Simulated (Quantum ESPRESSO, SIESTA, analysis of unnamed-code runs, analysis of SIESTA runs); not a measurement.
# CaF2 (Fm-3m):Ca_i (8-fold void), a ladder of methods on one cell (SIESTA), part 2 of 2

Question: at which Fermi levels does Ca_i (8-fold void) in CaF2 (Fm-3m) change its charge, and how much of the answer depends on the k-points? The model is a cell of 81 host atoms with 1 Ca put in.

SIESTA 5.4.2; SIESTA numerical-orbital DFT, PBEsol, DZP basis, PseudoDojo 0.4.1 potentials converted to PSML; charged supercells in a uniform background, point-charge correction with alignment at far sites.

So far. Step 2 (Band edges): The gap at this level is 6.52 eV. Step 3 (Relaxing each charge state): Against the host's sites the lattice moves most at charge −1 (0.27 Å); the smallest move among the states is 0.26 Å.

## Step 4: Corrections and levels

A charged cell interacts with its images and the background. The point-charge term, screened by the static dielectric constant, takes that out, and the potential far from the defect is aligned with the host's.

By state, in eV; the first energy still holds the atoms taken out or put in:

```csv
charge,moment (μB),"energy over the host, electrons at the valence top",point-charge term,potential shift at far sites,its spread,correction
−1,1,-1036.82,0.247,0.200,0.090,0.047
0,0,-1044.52,0.000,-,-,0.000
+1,1,-1051.04,0.247,0.076,0.073,0.323
+2,0,-1057.59,0.987,0.013,0.067,1.014
```

Potentials at atomic sites for charge −1, some of the atoms; distances and the model charge refer to the site on which the defect was built:

```csv
atom,distance from that site (Å),potential less the host's (eV),point-charge model (eV)
F8,2.277,-0.779,0.305
Ca43,3.020,-0.651,0.125
F56,4.596,-0.395,-0.038
F50,4.599,-0.410,-0.038
F53,4.602,-0.404,-0.038
Ca37,4.792,0.041,-0.045
F17,6.002,0.100,-0.069
F44,6.004,0.080,-0.069
Ca13,6.158,0.096,-0.078
F38,7.154,0.210,-0.102
Ca76,8.265,0.293,-0.117
```

Over the charge states the far sites scatter by a standard deviation of up to 0.09 eV about the model once its mean shift is taken off, which is the uncertainty of the alignment.

So at this level: (+2/+1) at 5.86 eV (6.56 without the correction), (+1/0) at 6.20 eV (6.52 without the correction) and (0/−1) at 7.74 eV (7.70 without the correction), in a gap of 6.52 eV. (0/−1) lies outside the gap, so the charge beyond is not the lowest at any Fermi level in the gap, within the error of the correction. Before or after the correction (+2/+1) and (+1/0) lie near a band edge or past it: the carrier may then sit in a band, where the correction doesn't apply, so these need not be levels of a bound state. At charge +1, 35 % of the majority spin lies within 4 Å of the centre, against 25 % for an even spread, which points to a carrier spread as in a band; the levels next to it are then no levels of a bound state.

## Step 5: SIESTA, PBEsol, DZP, 2×2×2

The k-points change from one point at (¼, ¼, ¼) to 2×2×2 shifted by half a step on the same structures. A defect state disperses through its periodic images, and a carrier in a host band fills it differently at other k-points; both move the energies of the states that hold these electrons.

defect.fdf reads:

```
SystemName                      Ca14F27
SystemLabel                     defect
NumberOfSpecies                 2
NumberOfAtoms                   82
%block ChemicalSpeciesLabel
  1   20 Ca
  2    9 F
%endblock ChemicalSpeciesLabel
LatticeConstant                 1.0 Ang
%block LatticeVectors
     0.000474000     8.266131000     8.266131000
     8.266131000     0.000474000     8.266131000
     8.266131000     8.266131000     0.000474000
%endblock LatticeVectors
AtomicCoordinatesFormat         Fractional
%block AtomicCoordinatesAndAtomicSpecies
    -0.015846612    -0.015725509     0.015369055  1
     0.249952518     0.249782175     0.250128669  2
     0.086861666     0.087201868     0.071783009  2
[... 1 atom line left out ...]
     0.247157185     0.244255177     0.595029834  2
[... 2 atom lines left out ...]
     0.245417404     0.246687236     0.912609498  2
[... 9 atom lines left out ...]
     0.087956643     0.404333550     0.752681298  2
[... 43 atom lines left out ...]
     0.928677729     0.245771216     0.911737878  2
[... 19 atom lines left out ...]
     0.166758634     0.165627205     0.833575077  1
%endblock AtomicCoordinatesAndAtomicSpecies
%block kgrid.MonkhorstPack
    2   0   0  0.50
    0   2   0  0.50
    0   0   2  0.50
%endblock kgrid.MonkhorstPack
XC.Functional                   GGA
XC.Authors                      PBEsol
PAO.BasisSize                   DZP
PAO.EnergyShift                 0.005 Ry
Mesh.Cutoff                     300 Ry
NetCharge                       2.0
OccupationFunction              FD
ElectronicTemperature           0.01 eV
MaxSCFIterations                150
SCF.MustConverge                true
SCF.Mixer.Method                Pulay
SCF.Mixer.Weight                0.2
SCF.Mixer.History               10
SCF.DM.Tolerance                1.0e-4
SCF.H.Tolerance                 1.0e-3 eV
WriteForces                     true
Charge.Mulliken                 end
SaveRho                         true
SaveElectrostaticPotential      true
Charge.Hirshfeld                end
Charge.Voronoi                  end
```

Run with:

```bash
$ OMP_NUM_THREADS=1 siesta defect.fdf > defect.out
```

On the kept structures the largest force at this level is 0.07 eV/Å, so they are close to rest here too.

At charge +1 and −1 filled and empty levels, counted over both spins and all k-points, touch or overlap: the last carrier shares a level or a band, or the held moment keeps an electron of one spin above an empty level of the other.

By state, in eV; the first energy still holds the atoms taken out or put in:

```csv
charge,moment (μB),"energy over the host, electrons at the valence top",point-charge term,potential shift at far sites,its spread,correction
−1,1,-1036.42,0.247,0.189,0.083,0.058
0,0,-1043.84,0.000,-,-,0.000
+1,1,-1050.71,0.247,0.060,0.070,0.307
+2,0,-1057.61,0.987,0.013,0.068,1.013
```

Against the first level the gap goes from 6.52 to 6.52 eV, and the level that moves most, (+1/0), from 6.20 to 6.56 eV. Both gaps come from the dense mesh of the unit cell, so this step does not test the gap.

## Step 6: Side by side

Gap and levels in eV, each above its own valence top:

```csv
level of method,gap,(+2/+1),(+1/0),(0/−1),runs
"SIESTA, PBEsol, DZP, k = ¼",6.52,5.86,6.20,7.74,relaxations
"SIESTA, PBEsol, DZP, 2×2×2",6.52,6.20,6.56,7.48,single points
```

Values below zero or above the gap of their row lie outside the gap.

## Step 7: What came out

| Quantity | Value |
| --- | --- |
| gap of the host (SIESTA, PBEsol) | 6.52 eV |
| level (plus 2/plus 1), SIESTA, PBEsol, DZP, k = ¼ | 5.86 eV above the valence top, near a band edge before or after the correction |
| level (plus 1/0), SIESTA, PBEsol, DZP, k = ¼ | 6.20 eV above the valence top, near a band edge before or after the correction |
| level (plus 2/plus 1), SIESTA, PBEsol, DZP, 2×2×2 | 6.20 eV above the valence top, near a band edge before or after the correction |
| level (plus 1/0), SIESTA, PBEsol, DZP, 2×2×2 | 6.56 eV above the valence top, near a band edge before or after the correction |

What this shows: At the level trusted most (SIESTA, PBEsol, DZP, 2×2×2) the charge changes at 6.20 eV (+2/+1) above the valence top, in a gap of 6.52 eV. Without the point-charge correction (+2/+1) would lie near a band edge or past it, so the depth rests on a correction that holds for a bound carrier alone. At charge +1, 38 % of the majority spin on the atoms lies within 4 Å of the centre, against 25 % for an even spread over the atoms of the kind that holds most of it, between a bound and a band state. (+2/+1), (+1/0) and (0/−1) reach a band edge before or after the correction; the carrier may then sit in a band, where the point-charge correction doesn't apply and the value depends on how these k-points fill the band, which is not corrected here. Formation energies are not given at the first level: a reference phase is missing there, or was set aside because this basis describes it badly (a cell off by over 15 % in volume, or a metal left under stress). Only the charges −1, 0, +1 and +2 were placed; others may be stable too. SIESTA's default basis gives Ca no d functions, which their compounds' conduction bands and lattices need. What this leaves open: PBEsol makes the gap too small and tends to spread out bound carriers.

[Logs are printed without paths, hosts, clocks, repeated set-up lines and the standing remarks that a program may print on its own settings, such as how far it seeks lower states.]

[Hosts, paths, dates, database ids (printed as entryN), source tags and the programs' standing remarks are cut or masked in the printed files.]

[For some hosts the program warned that the k-mesh of the response run may be too coarse for force constants and the static dielectric constant; such warnings are not shown here.]

[Charge tables in the logs are Mulliken or Hirshfeld populations, whose sizes and signs can differ; where basis functions stand at a vacancy, SIESTA counts their charge against the missing atom's valence.]

[In relaxation paths of CP2K, step 0 can be the structure after the first move, since the trajectory file begins there, and the last row can be the final structure solved once more.]

[This study's Quantum ESPRESSO runs used version 7.5.]
